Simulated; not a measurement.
**The substitutional impurity Te_Cl in ZnCl2 (I-42d) at charge 0**

How does the lattice of ZnCl2 (I-42d) respond to Te_Cl at charge 0, and which states lie at the filling edge? The model is a cell of 72 host atoms with 1 Cl taken out and 1 Te put in.

Program: an electronic-structure code. Level of theory: plane-wave PAW DFT, PBEsol; relaxation and single points of a defect supercell. Results are calculated unless marked as measured.

## 1. Set-up

The cell holds 72 atoms: 24 Zn, 47 Cl and 1 Te. Its edges and angles: a = 12.697 Å, b = 12.697 Å, c = 19.045 Å, α = 127.7°, β = 127.7°, γ = 77.2°. It derives from ZnCl2 (space group I-42d). Nearest the centre at fractional (0.188, 0.448, 0.341): Te11 at 0.00 Å, Zn26 at 2.27 Å, Zn25 at 2.27 Å, Cl27 at 3.65 Å, Cl63 at 3.65 Å, Cl42 at 3.65 Å, Cl30 at 3.65 Å, Cl28 at 3.79 Å.

Known beforehand: the electronic dielectric constant, (2.95, 2.95, 3.06), and the static one, (4.67, 4.67, 6.19), computed on the host (DFPT, PBEsol).

The cell's shortest repeat is 12.7 Å.

The run is spin-polarised, with the moment locked to 1 μB.

## 2. Geometry, PBEsol

Each atom starts 0.05 Å or so off its site in a random direction. Forces are taken at one point at (¼, ¼, ¼). The electron count is odd, so at least one spin is unpaired; this run locks the moment at 1 μB.

Input file q0_M1.relax/input.yaml:

```yaml
crystal:
  lattice:
    - [-5.59994507, 5.59994507, 9.92403999]
    - [5.59994507, -5.59994507, 9.92403999]
    - [8.3999176, 8.3999176, -14.88605998]
  atoms:
    - { symbol: Zn, position: [0.375, 0.125, 0.16666667] }
    - { symbol: Zn, position: [0.0, 0.0, 0.0] }
    - { symbol: Cl, position: [0.05164245, 0.0625, 0.1594283] }
    - { symbol: Cl, position: [0.4375, 0.17664245, 0.32609497] }
    - { symbol: Cl, position: [0.1875, 0.44835755, 0.00723837] }
    - { symbol: Cl, position: [0.32335755, 0.3125, 0.17390503] }
    - { symbol: Zn, position: [0.375, 0.125, 0.5] }
    - { symbol: Zn, position: [0.0, 0.0, 0.33333333] }
    - { symbol: Cl, position: [0.05164245, 0.0625, 0.49276163] }
    - { symbol: Cl, position: [0.4375, 0.17664245, 0.6594283] }
    - { symbol: Te, position: [0.1875, 0.44835755, 0.3405717] }
    - { symbol: Cl, position: [0.32335755, 0.3125, 0.50723837] }
    - { symbol: Zn, position: [0.375, 0.125, 0.83333333] }
    - { symbol: Zn, position: [0.0, 0.0, 0.66666667] }
    - { symbol: Cl, position: [0.05164245, 0.0625, 0.82609497] }
    - { symbol: Cl, position: [0.4375, 0.17664245, 0.99276163] }
    - { symbol: Cl, position: [0.1875, 0.44835755, 0.67390503] }
    - { symbol: Cl, position: [0.32335755, 0.3125, 0.8405717] }
    - { symbol: Zn, position: [0.375, 0.625, 0.16666667] }
    - { symbol: Zn, position: [0.0, 0.5, 0.0] }
    - { symbol: Cl, position: [0.05164245, 0.5625, 0.1594283] }
    - { symbol: Cl, position: [0.4375, 0.67664245, 0.32609497] }
    - { symbol: Cl, position: [0.1875, 0.94835755, 0.00723837] }
    - { symbol: Cl, position: [0.32335755, 0.8125, 0.17390503] }
    - { symbol: Zn, position: [0.375, 0.625, 0.5] }
    - { symbol: Zn, position: [0.0, 0.5, 0.33333333] }
    - { symbol: Cl, position: [0.05164245, 0.5625, 0.49276163] }
    - { symbol: Cl, position: [0.4375, 0.67664245, 0.6594283] }
    - { symbol: Cl, position: [0.1875, 0.94835755, 0.3405717] }
    - { symbol: Cl, position: [0.32335755, 0.8125, 0.50723837] }
    - { symbol: Zn, position: [0.375, 0.625, 0.83333333] }
    - { symbol: Zn, position: [0.0, 0.5, 0.66666667] }
    - { symbol: Cl, position: [0.05164245, 0.5625, 0.82609497] }
    - { symbol: Cl, position: [0.4375, 0.67664245, 0.99276163] }
    - { symbol: Cl, position: [0.1875, 0.94835755, 0.67390503] }
    - { symbol: Cl, position: [0.32335755, 0.8125, 0.8405717] }
    - { symbol: Zn, position: [0.875, 0.125, 0.16666667] }
    - { symbol: Zn, position: [0.5, 0.0, 0.0] }
    - { symbol: Cl, position: [0.55164245, 0.0625, 0.1594283] }
    - { symbol: Cl, position: [0.9375, 0.17664245, 0.32609497] }
    - { symbol: Cl, position: [0.6875, 0.44835755, 0.00723837] }
    - { symbol: Cl, position: [0.82335755, 0.3125, 0.17390503] }
    - { symbol: Zn, position: [0.875, 0.125, 0.5] }
    - { symbol: Zn, position: [0.5, 0.0, 0.33333333] }
    - { symbol: Cl, position: [0.55164245, 0.0625, 0.49276163] }
    - { symbol: Cl, position: [0.9375, 0.17664245, 0.6594283] }
    - { symbol: Cl, position: [0.6875, 0.44835755, 0.3405717] }
    - { symbol: Cl, position: [0.82335755, 0.3125, 0.50723837] }
    - { symbol: Zn, position: [0.875, 0.125, 0.83333333] }
    - { symbol: Zn, position: [0.5, 0.0, 0.66666667] }
    - { symbol: Cl, position: [0.55164245, 0.0625, 0.82609497] }
    - { symbol: Cl, position: [0.9375, 0.17664245, 0.99276163] }
    - { symbol: Cl, position: [0.6875, 0.44835755, 0.67390503] }
    - { symbol: Cl, position: [0.82335755, 0.3125, 0.8405717] }
    - { symbol: Zn, position: [0.875, 0.625, 0.16666667] }
    - { symbol: Zn, position: [0.5, 0.5, 0.0] }
    - { symbol: Cl, position: [0.55164245, 0.5625, 0.1594283] }
    - { symbol: Cl, position: [0.9375, 0.67664245, 0.32609497] }
    - { symbol: Cl, position: [0.6875, 0.94835755, 0.00723837] }
    - { symbol: Cl, position: [0.82335755, 0.8125, 0.17390503] }
    - { symbol: Zn, position: [0.875, 0.625, 0.5] }
    - { symbol: Zn, position: [0.5, 0.5, 0.33333333] }
    - { symbol: Cl, position: [0.55164245, 0.5625, 0.49276163] }
    - { symbol: Cl, position: [0.9375, 0.67664245, 0.6594283] }
    - { symbol: Cl, position: [0.6875, 0.94835755, 0.3405717] }
    - { symbol: Cl, position: [0.82335755, 0.8125, 0.50723837] }
    - { symbol: Zn, position: [0.875, 0.625, 0.83333333] }
    - { symbol: Zn, position: [0.5, 0.5, 0.66666667] }
    - { symbol: Cl, position: [0.55164245, 0.5625, 0.82609497] }
    - { symbol: Cl, position: [0.9375, 0.67664245, 0.99276163] }
    - { symbol: Cl, position: [0.6875, 0.94835755, 0.67390503] }
    - { symbol: Cl, position: [0.82335755, 0.8125, 0.8405717] }
  host:
    repeats: [2, 2, 3]
    atoms:
      - { symbol: Zn, position: [0.75, 0.25, 0.5] }
      - { symbol: Zn, position: [0.0, 0.0, 0.0] }
      - { symbol: Cl, position: [0.1032849, 0.125, 0.4782849] }
      - { symbol: Cl, position: [0.875, 0.3532849, 0.9782849] }
      - { symbol: Cl, position: [0.375, 0.8967151, 0.0217151] }
      - { symbol: Cl, position: [0.6467151, 0.625, 0.5217151] }
basis:
  ecutwfc: 420
  xc_grid: 2
hamiltonian:
  xc: pbesol
kpoints:
  mp_grid: { grid: [1, 1, 1], shift: [0.25, 0.25, 0.25] }
magnetization:
  spin_polarized: true
  initial_magnetization: 1
  spin_locking: { lock_magnetization: hard }
scf:
  occupations: { method: fixed }
  max_iter: 100
output:
  forces: true
  charged_corrections:
    epsilon: [2.95, 2.95, 3.06]
    static_epsilon: [4.67, 4.67, 6.19]
    defect_position: [0.1875, 0.446186, 0.339124]
relax:
  f_tol: 0.03
  max_steps: 80
  random_displacement: { amplitude: 0.05, seed: 3610 }
checkpoint:
  write: "../q0_M1.relax.run"
  compress: false
  write_wavefunctions: true
  write_every: 100000
```

Run with:

```sh
$ dft run input.yaml --threads 4 --pin off --max-ram 6594MiB --backend cpu --events-out ev --progress --plain --runs-dir out
```

Numbers of over 12 decimals in the logs are rounded to 6 here.

Output:

```text
[... repeated set-up lines and file paths are left out, and long positions are rounded to six places ...]
Engine: dft, aarch64-unknown-linux-gnu
Pseudopotentials: kind: paw
Pseudopotential: Zn, paw, valence charge 12, recommended cutoff 420 eV (normal), Zn.paw
Pseudopotential: Cl, paw, valence charge 7, recommended cutoff 420 eV (normal), Cl.paw
Pseudopotential: Te, paw, valence charge 16, recommended cutoff 420 eV (normal), Te.paw
Functional definition: PBEsol
  exchange = pbesol_x
  correlation = pbesol_c
Crystal: 72 atoms, lattice volume = 1867.271 Å³
Basis set: ecut = 420 eV, 36509 PW (Γ), exchange–correlation on 180×180×256 points (8 copies of the dense FFT grid, shifted against one another)
Bands: 389, of which v1, the nominal top of the filled ones, is band 317 counted from 1 (316 counted from 0)
Symmetry: 1 space group operations
k-points: 1
Non-local potential: Zn, projectors of the file, l = 0: 2, l = 1: 2, l = 2: 3, l = 3: 1
Non-local potential: Cl, projectors of the file, l = 0: 2, l = 1: 2, l = 2: 2
Non-local potential: Te, projectors of the file, l = 0: 2, l = 1: 2, l = 2: 2, l = 3: 2
PAW form: soft (Blöchl's): semilocal exchange-correlation on the pseudo side does not see the compensation charge
PAW frozen core: Zn, regenerated for the run's functional, and the local potential with it (the file was generated under x = pbe(κ = 0.804, μ = 0.219515), c = pbe(β = 0.066725))
PAW frozen core: Cl, regenerated for the run's functional, and the local potential with it (the file was generated under x = pbe(κ = 0.804, μ = 0.219515), c = pbe(β = 0.066725))
PAW frozen core: Te, regenerated for the run's functional, and the local potential with it (the file was generated under x = pbe(κ = 0.804, μ = 0.219515), c = pbe(β = 0.066725))
PAW one-centre angular grid: Zn, 590 points (default); XC on 64 Gauss nodes
PAW one-centre angular grid: Cl, 110 points (default); XC on 64 Gauss nodes
PAW one-centre angular grid: Te, 590 points (default); XC on 64 Gauss nodes
Initial density: superposition of atomic densities (chi_scale 0.1, normalization cell, long waves kept (reshape's long-wave potential 0.49 eV rms))
Starting moments: Σ|m| = 1 μB on 72 of 72 sites
Initial wavefunctions: pseudopotential atomic-orbital guess
Functional: x = pbesol(κ = 0.804, μ = 0.123457), c = pbesol(β = 0.046)
SCF iter   1: F=—  HF=-135611.186502 eV  |F-HF|=—  |Δ(HF+E_count)|=         —  Δρ=3.52e-2 (↑3.37e-2 ↓3.52e-2)  dr2=9.91e1  dr2_m=7.22e-2  M=1.000 μB ∫|m|=1.030 μB  β_m=0.30  ethr=3.10e-3  ⟨swp⟩=6.0  Hψ=2686  notcnv=0  defer=136
preconditioner: auto → Resta (q_TF=auto, 2.278 Å⁻¹)  ε∞=3.7  [insulator: Δε(μ)=0.026 eV  Ē_g=12.970 eV  n_scr=374 (ndim 8)  ℏωp=21.4 eV  f_vac=0.103  ε∞_Penn≈3.7]
spin=Collinear: Resta preconditioning applied to the charge; magnetization (m = ρ↑ − ρ↓) channel mixes plain (no charge-response kernel on spin).
SCF iter   2: F=—  HF=-135586.827147 eV  |F-HF|=—  |Δ(HF+E_count)|=    2.44e1  Δρ=1.66e-2 (↑1.59e-2 ↓1.66e-2)  dr2=3.01e1  dr2_m=1.79e-2  M=1.000 μB ∫|m|=1.033 μB  β_m=0.42  ethr=3.10e-3  ⟨swp⟩=3.0  Hψ=1389  notcnv=0  defer=139
SCF iter   3: F=—  HF=-135578.293601 eV  |F-HF|=—  |Δ(HF+E_count)|=    8.53e0  Δρ=6.57e-3 (↑4.93e-3 ↓6.57e-3)  dr2=2.41e0  dr2_m=1.10e-1  M=1.000 μB ∫|m|=1.102 μB  β_m=0.46  ethr=3.10e-3  ⟨swp⟩=2.5  Hψ=1385  notcnv=0  defer=140
SCF iter   4: F=—  HF=-135577.687987 eV  |F-HF|=—  |Δ(HF+E_count)|=   6.06e-1  Δρ=2.96e-3 (↑1.94e-3 ↓2.96e-3)  dr2=4.34e-1  dr2_m=3.26e-2  M=1.000 μB ∫|m|=1.082 μB  β_m=0.63  ethr=3.80e-4  ⟨swp⟩=2.0  Hψ=1483  notcnv=0  defer=141
SCF iter   5: F=—  HF=-135577.821013 eV  |F-HF|=—  |Δ(HF+E_count)|=   1.33e-1  Δρ=1.08e-3 (↑8.96e-4 ↓1.08e-3)  dr2=4.99e-2  dr2_m=2.25e-3  M=1.000 μB ∫|m|=1.074 μB  β_m=0.82  ethr=6.86e-5  ⟨swp⟩=3.0  Hψ=1545  notcnv=0  defer=141
SCF iter   6: F=—  HF=-135577.875856 eV  |F-HF|=—  |Δ(HF+E_count)|=   5.48e-2  Δρ=7.98e-4 (↑7.63e-4 ↓7.98e-4)  dr2=2.76e-2  dr2_m=7.77e-5  M=1.000 μB ∫|m|=1.073 μB  β_m=0.64  ethr=7.88e-6  ⟨swp⟩=3.0  Hψ=1485  notcnv=0  defer=141
SCF iter   7: F=—  HF=-135577.861190 eV  |F-HF|=—  |Δ(HF+E_count)|=   1.47e-2  Δρ=1.43e-4 (↑1.35e-4 ↓1.43e-4)  dr2=1.49e-3  dr2_m=7.00e-6  M=1.000 μB ∫|m|=1.074 μB  β_m=0.65  ethr=4.36e-6  ⟨swp⟩=2.0  Hψ=1175  notcnv=0  defer=141
SCF iter   8: F=—  HF=-135577.863698 eV  |F-HF|=—  |Δ(HF+E_count)|=   2.51e-3  Δρ=5.98e-5 (↑5.98e-5 ↓5.92e-5)  dr2=3.32e-4  dr2_m=7.43e-7  M=1.000 μB ∫|m|=1.074 μB  β_m=0.82  ethr=2.36e-7  ⟨swp⟩=2.0  Hψ=1172  notcnv=0  defer=141
SCF iter   9: F=—  HF=-135577.864435 eV  |F-HF|=—  |Δ(HF+E_count)|=   7.37e-4  Δρ=3.67e-5 (↑3.47e-5 ↓3.67e-5)  dr2=6.98e-5  dr2_m=1.19e-7  M=1.000 μB ∫|m|=1.074 μB  β_m=0.70  ethr=5.25e-8  ⟨swp⟩=2.0  Hψ=1265  notcnv=0  defer=141
SCF iter  10: F=-135577.864440 eV  HF=-135577.864447 eV  |F-HF|=6.96e-6  |Δ(HF+E_count)|=   1.15e-5  Δρ=1.59e-5 (↑1.48e-5 ↓1.59e-5)  dr2=1.10e-5  dr2_m=1.42e-7  M=1.000 μB ∫|m|=1.074 μB  ethr=3.55e-9  ⟨swp⟩=4.0  Hψ=2549  notcnv=0
SCF 1 converged in 10 iterations: F = -135577.864440 eV  dr2 = 1.10e-5
  greatest PAW one-centre occupation: 0.999 electrons in one spin orbital (limit 2), on the Te atom at site 10 (counted from 0), in its partial waves of l = 2
relax step   1: F+E_penalty+E_count = -135577.86444005 eV  Δ(F+E_penalty+E_count) = +0.000e0 eV  max|allowed force component| = 4.377e0 eV/Å  Δτ_max = 0.0000 Å  (10 SCF iters, dr2 threshold 2.25e-5 eV, accepted)
[... the SCF cycles and remarks between the steps are left out from here to the last step ...]
relax step   2: F+E_penalty+E_count = -135578.95879991 eV  Δ(F+E_penalty+E_count) = -1.094e0 eV  max|allowed force component| = 1.379e0 eV/Å  Δτ_max = 0.1966 Å  (6 SCF iters, dr2 threshold 1.00e-4 eV, accepted)
relax step   3: F+E_penalty+E_count = -135579.37250011 eV  Δ(F+E_penalty+E_count) = -4.137e-1 eV  max|allowed force component| = 1.204e-1 eV/Å  Δτ_max = 0.2000 Å  (6 SCF iters, dr2 threshold 1.00e-4 eV, accepted)
relax step   4: F+E_penalty+E_count = -135579.38526711 eV  Δ(F+E_penalty+E_count) = -1.277e-2 eV  max|allowed force component| = 8.565e-2 eV/Å  Δτ_max = 0.1133 Å  (9 SCF iters, dr2 threshold 9.07e-7 eV, accepted)
relax step   5: F+E_penalty+E_count = -135579.40513629 eV  Δ(F+E_penalty+E_count) = -1.987e-2 eV  max|allowed force component| = 5.149e-2 eV/Å  Δτ_max = 0.0501 Å  (9 SCF iters, accepted)
relax step   6: F+E_penalty+E_count = -135579.40761292 eV  Δ(F+E_penalty+E_count) = -2.477e-3 eV  max|allowed force component| = 4.711e-2 eV/Å  Δτ_max = 0.0283 Å  (7 SCF iters, dr2 threshold 9.58e-7 eV, accepted)
SCF iter   1: F=—  HF=-135579.408378 eV  |F-HF|=—  |Δ(HF+E_count)|=         —  Δρ=4.26e-4 (↑2.49e-4 ↓4.26e-4)  dr2=8.82e-3  dr2_m=4.73e-4  M=1.000 μB ∫|m|=1.080 μB  β_m=0.30  ethr=5.14e-6  ⟨swp⟩=5.5  Hψ=1753  notcnv=0  defer=141
SCF iter   2: F=—  HF=-135579.407064 eV  |F-HF|=—  |Δ(HF+E_count)|=   1.31e-3  Δρ=2.67e-4 (↑1.55e-4 ↓2.67e-4)  dr2=3.03e-3  dr2_m=2.34e-4  M=1.000 μB ∫|m|=1.080 μB  β_m=0.51  ethr=1.39e-6  ⟨swp⟩=2.5  Hψ=1481  notcnv=0  defer=141
SCF iter   3: F=—  HF=-135579.406709 eV  |F-HF|=—  |Δ(HF+E_count)|=   3.55e-4  Δρ=4.41e-5 (↑4.03e-5 ↓4.41e-5)  dr2=4.08e-5  dr2_m=1.46e-5  M=1.000 μB ∫|m|=1.080 μB  β_m=0.70  ethr=4.78e-7  ⟨swp⟩=3.0  Hψ=1282  notcnv=0  defer=136
SCF iter   4: F=—  HF=-135579.408088 eV  |F-HF|=—  |Δ(HF+E_count)|=   1.38e-3  Δρ=8.90e-6 (↑7.70e-6 ↓8.90e-6)  dr2=4.08e-6  dr2_m=3.54e-7  M=1.000 μB ∫|m|=1.080 μB  β_m=0.79  ethr=6.45e-9  ⟨swp⟩=3.0  Hψ=1805  notcnv=0  defer=136
SCF iter   5: F=—  HF=-135579.408090 eV  |F-HF|=—  |Δ(HF+E_count)|=   2.04e-6  Δρ=7.34e-6 (↑6.98e-6 ↓7.34e-6)  dr2=2.49e-6  dr2_m=2.85e-8  M=1.000 μB ∫|m|=1.080 μB  β_m=0.63  ethr=6.45e-10  ⟨swp⟩=2.5  Hψ=1540  notcnv=0  defer=136
SCF iter   6: F=—  HF=-135579.408089 eV  |F-HF|=—  |Δ(HF+E_count)|=   1.28e-6  Δρ=1.57e-6 (↑1.30e-6 ↓1.57e-6)  dr2=2.23e-7  dr2_m=7.77e-9  M=1.000 μB ∫|m|=1.080 μB  β_m=0.79  ethr=3.93e-10  ⟨swp⟩=2.0  Hψ=1171  notcnv=0  defer=136
SCF iter   7: F=-135579.408089 eV  HF=-135579.408089 eV  |F-HF|=7.04e-9  |Δ(HF+E_count)|=   8.86e-8  Δρ=5.44e-7 (↑5.44e-7 ↓4.97e-7)  dr2=3.82e-8  dr2_m=5.26e-10  M=1.000 μB ∫|m|=1.080 μB  ethr=1.58e-11  ⟨swp⟩=4.0  Hψ=2581  notcnv=0
SCF 7 converged in 7 iterations: F = -135579.408089 eV  dr2 = 3.82e-8
relax step   7: F+E_penalty+E_count = -135579.40808927 eV  Δ(F+E_penalty+E_count) = -4.763e-4 eV  max|allowed force component| = 1.264e-2 eV/Å  Δτ_max = 0.0306 Å  (7 SCF iters, accepted)
NSCF: frozen V_eff on 1 k-points
the band table was solved once a step of the walk had ended and its energy, with any forces and stress, was formed, with the checks that follow a solve (3215 applications of the Hamiltonian). They found nothing against the state; [...]
SCF converged after 7 iterations
Stability checked in part: among states of this total moment the steps that led to this state did not find it unstable. No probe was made; neither looks for a lower state of another moment (fixed_total_moment; see scf.lower_state_search)
Magnetization: 1.0000 μB (317.0000 up, 316.0000 down)
Absolute magnetization: 1.0846 μB (∫|ρ↑−ρ↓|, with the PAW one-centre terms)
Spin contamination: 0.0029 ħ² per cell (⟨S²⟩ above its minimum at these occupations)
Per-site moments (μB) at R_I (Å): [(0.000123863, 0.933076), (9.932683177511576e-5, 0.932981), (0.010028, 0.935872), [... 69 left out ...]
Free energy (F): -135579.408089 eV
Harris-Foulkes:  -135579.408089 eV  (|F-HF|=7.04e-9)
Internal energy: -135579.408089 eV  (E = F + TS)
E sigma→0 (E₀):  -135579.408089 eV
Fermi energy:    2.092979 (↑ 2.049654, ↓ 2.092979) eV
--- Per-component energies (eV) ---
  E_band       = -2469.365520
  E_kinetic    = 10864.277740
  E_local      = -70637.529884  (includes V_loc(G=0)·N_el)
  E_nonlocal   = 15898.116677
  E_hartree    = 29145.868860
  E_xc         = -8320.147293
  E_vxc        = -7016.350089  (∫ρ·V_xc dr)
  E_paw        = -77796.047224  (= ΣΔE_a)
  E_vpaw       = -9869.613318  (= ΣTr[D̂ρ^β])
  E_aug_tail   = -0.004605  (compensation charges beyond the density's cutoff)
  E_ewald      = -34757.140003
  E_core_change = 23.197642  (= ΣΔE_core)
  E_smearing   = -0.000000  (= −TS)
  E_closure    = 0.000000  (closes the sum)
  Σ components = -135579.408089   (vs F -135579.408089, Δ=0.00e0)
--- Forces (eV/Å), atoms counted from 1 ---
  atom   1  Zn    -0.00209128    -0.00158080     0.00492967
  atom   2  Zn    -0.00111167    -0.00309060     0.00221209
  [... 3 atoms left out ...]
  atom   6  Cl     0.00065290     0.00388206     0.00256368
  [... 4 atoms left out ...]
  atom  11  Te    -0.01263574     0.00740798    -0.00691154
  [... 13 atoms left out ...]
  atom  25  Zn     0.00664509     0.00216831     0.00250413
  atom  26  Zn     0.01067527    -0.00600588    -0.00473346
  atom  27  Cl    -0.00130884    -0.00132309     0.00128257
  atom  28  Cl    -0.00387074    -0.00334306     0.00070394
  [... 1 atom left out ...]
  atom  30  Cl    -0.00337493     0.00034661    -0.00211683
  [... 11 atoms left out ...]
  atom  42  Cl     0.00153106     0.00167841     0.00175533
  [... 15 atoms left out ...]
  atom  58  Cl    -0.00117945     0.00088184    -0.00207799
  [... 4 atoms left out ...]
  atom  63  Cl     0.00275111    -0.00071247    -0.00242609
  [... 9 atoms left out ...]
  max |Σ_I F_I| component: 1.04e-4 eV/Å
--- Band table (eV) ---
  k-point 0 ↑: bands = ["-33.2832", "-33.2198", "-33.1886", "-32.9944", [... 381 left out ...] "9.9052", "9.9139", "9.9461", "9.9793"]
  k-point 0 ↓: bands = ["-33.1155", "-33.0883", "-33.0579", "-32.9662", [... 381 left out ...] "9.9151", "9.9203", "9.9572", "9.9978"]
--- Relaxed structure (7 steps of the walk, 7 accepted, 0 SCFs on fresh bases) ---
  F+E_penalty+E_count = -135579.40808927 eV   max|allowed force component| = 1.264e-2 eV/Å
  atoms:
    - { symbol: Zn, position: [0.377603, 0.129435, 0.169129] }
    - { symbol: Zn, position: [-0.002325, 6.924521028743168e-5, 0.001074] }
    [... 3 atoms left out ...]
    - { symbol: Cl, position: [0.336295, 0.319126, 0.178214] }
    [... 4 atoms left out ...]
    - { symbol: Te, position: [0.188718, 0.406670, 0.312095] }
    [... 13 atoms left out ...]
    - { symbol: Zn, position: [0.380550, 0.621382, 0.497830] }
    - { symbol: Zn, position: [-0.004197, 0.489905, 0.326189] }
    - { symbol: Cl, position: [0.054468, 0.561979, 0.491991] }
    - { symbol: Cl, position: [0.447581, 0.681535, 0.662504] }
    [... 1 atom left out ...]
    - { symbol: Cl, position: [0.326489, 0.813368, 0.508777] }
    [... 11 atoms left out ...]
    - { symbol: Cl, position: [0.803719, 0.308941, 0.171850] }
    [... 15 atoms left out ...]
    - { symbol: Cl, position: [0.927486, 0.670209, 0.322395] }
    [... 4 atoms left out ...]
    - { symbol: Cl, position: [0.573306, 0.582449, 0.506319] }
    [... 9 atoms left out ...]
```

The job ended after 10 min (4 threads of Arm Neoverse V2, shared host; peak memory 4.8 GiB).

Step by step:

| step | energy less that of the first step (eV) | largest force component (eV/Å) |
| --- | --- | --- |
| 1 | 0.0000 | 4.3765 |
| 2 | -1.0944 | 1.3794 |
| 3 | -1.5081 | 0.1204 |
| 4 | -1.5208 | 0.0857 |
| 5 | -1.5407 | 0.0515 |
| 6 | -1.5432 | 0.0471 |
| 7 | -1.5436 | 0.0126 |

The atoms that moved most (Å, from the sites as typed, ahead of the random displacement, the mean shift of all atoms taken out):

| atom | dx | dy | dz | length |
| --- | --- | --- | --- | --- |
| Te11 | -0.480 | -0.003 | 0.024 | 0.481 |
| Cl63 | 0.103 | 0.120 | 0.213 | 0.265 |
| Cl42 | 0.072 | -0.111 | -0.198 | 0.238 |
| Cl6 | 0.000 | 0.068 | 0.132 | 0.148 |
| Cl3 | -0.008 | -0.066 | -0.130 | 0.146 |
| Zn62 | 0.050 | 0.093 | 0.087 | 0.136 |
| Zn37 | 0.027 | -0.093 | -0.093 | 0.134 |
| Cl58 | -0.012 | -0.055 | -0.106 | 0.120 |

The largest force component ends at 0.0126 eV/Å, within the tolerance of 0.03 eV/Å. The energy fell by 1.54 eV, counted from the randomly displaced start.

Neighbours of Te11 at the end:

| atom | distance (Å) |
| --- | --- |
| Zn26 | 2.549 |
| Zn25 | 2.552 |
| Cl6 | 3.563 |
| Cl3 | 3.602 |
| Cl21 | 3.778 |
| Cl52 | 3.787 |
| Cl4 | 3.799 |
| Cl12 | 3.801 |

(Continued in part 2 of 2.)

[Logs are printed without paths, hosts, clocks, repeated set-up lines and the standing remarks that a program may print on its own settings, such as how far it seeks lower states.]

[Hosts, paths, dates, database ids (printed as entryN), source tags and the programs' standing remarks are cut or masked in the printed files.]

[A defect's name tells the site on which it was built; relaxed atoms can leave that site.]

[For some hosts the program warned that the k-mesh of the response run may be too coarse for force constants and the static dielectric constant; such warnings are not shown here.]
